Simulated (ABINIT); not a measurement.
AgCl (Pm-3m), treated twice.

```xyz
2
Lattice="3.4340 0.0000 0.0000 0.0000 3.4340 0.0000 0.0000 0.0000 3.4340" Properties=species:S:1:pos:R:3 pbc="T T T"
Ag    0.0000    0.0000    0.0000
Cl    1.7170    1.7170    1.7170
```

The cell and positions are those that the Materials Project relaxed with its own functionals (PBE, PBE+U or r2SCAN), kept fixed. This is not the form that AgCl usually takes at ambient conditions.

The first (ABINIT, G0W0 on LDA, norm-conserving files, 4×4×4 mesh, 62 bands, screening to 130.6 eV, Godby-Needs plasmon pole) moved the gap on the mesh from 0.27 eV to 1.70 eV.

Question: What gap does the second give (ABINIT, evGW0 on LDA, norm-conserving files, 4×4×4 mesh, 62 bands, screening to 130.6 eV, Godby-Needs plasmon pole, carried to self-consistency)?

1.92 eV, that is +0.22 eV from the first. Updating the levels in G widens the gap a little.

The 4×4×4 mesh is coarse for this cell, which bears on the long-range parts of exchange and screening.

A d shell, filled or nearly so, lies near the gap. One-shot GW converges very slowly in bands there, not always from below, and on a semilocal start the gap tends to come out low; starts rich in exact exchange can overshoot instead.

Wall times in the study that this comes from, which may hold more runs than are used here (ABINIT, LDA, AgCl, 2 atoms, cutoff 39 Ha), all on 4 MPI ranks of Arm Neoverse V1, shared host:

| run | k-mesh | bands | screening cutoff | frequencies | runs | wall time |
| --- | --- | --- | --- | --- | --- | --- |
| SCF | 6×6×6 | – | – | – | 1 | 11 s |
| states at fixed density | 4×4×4 | 68 | – | – | 1 | 15 s |
| screening | 4×4×4 | 62 | 4.8 Ha | plasmon pole | 1 | 14 s |
| G0W0 self-energy | 4×4×4 | 62 | 4.8 Ha | plasmon pole | 1 | 5.4 s |
| evGW0 self-energy, one cycle | 4×4×4 | 62 | 4.8 Ha | plasmon pole | 4 | 2.3 min each |

Each time is that of one step. Some steps read the files of earlier runs, which need not all be listed here.

[Paths, hosts, dates, memory and timing lines, banners, echoed tables and standing remarks are left out of the program output.]

[Logs are printed without paths, hosts, clocks, repeated set-up lines and the standing remarks that a program may print on its own settings, such as how far it seeks lower states.]

[Runs of the session that timed out or met a known fault of the program may be left out.]

[Hosts, paths, dates, database ids (printed as entryN), source tags and the programs' standing remarks are cut or masked in the printed files.]

[G0W0 gaps are taken among the corrected bands and points alone; a level outside them can change the order at an edge.]

[Where the unnamed code stands beside ABINIT at settings called matched, ABINIT's density can come from a denser mesh and the files from another edition; pairs whose starting gaps differed by over 0.03 eV were left out, so agreement reads better than it is.]
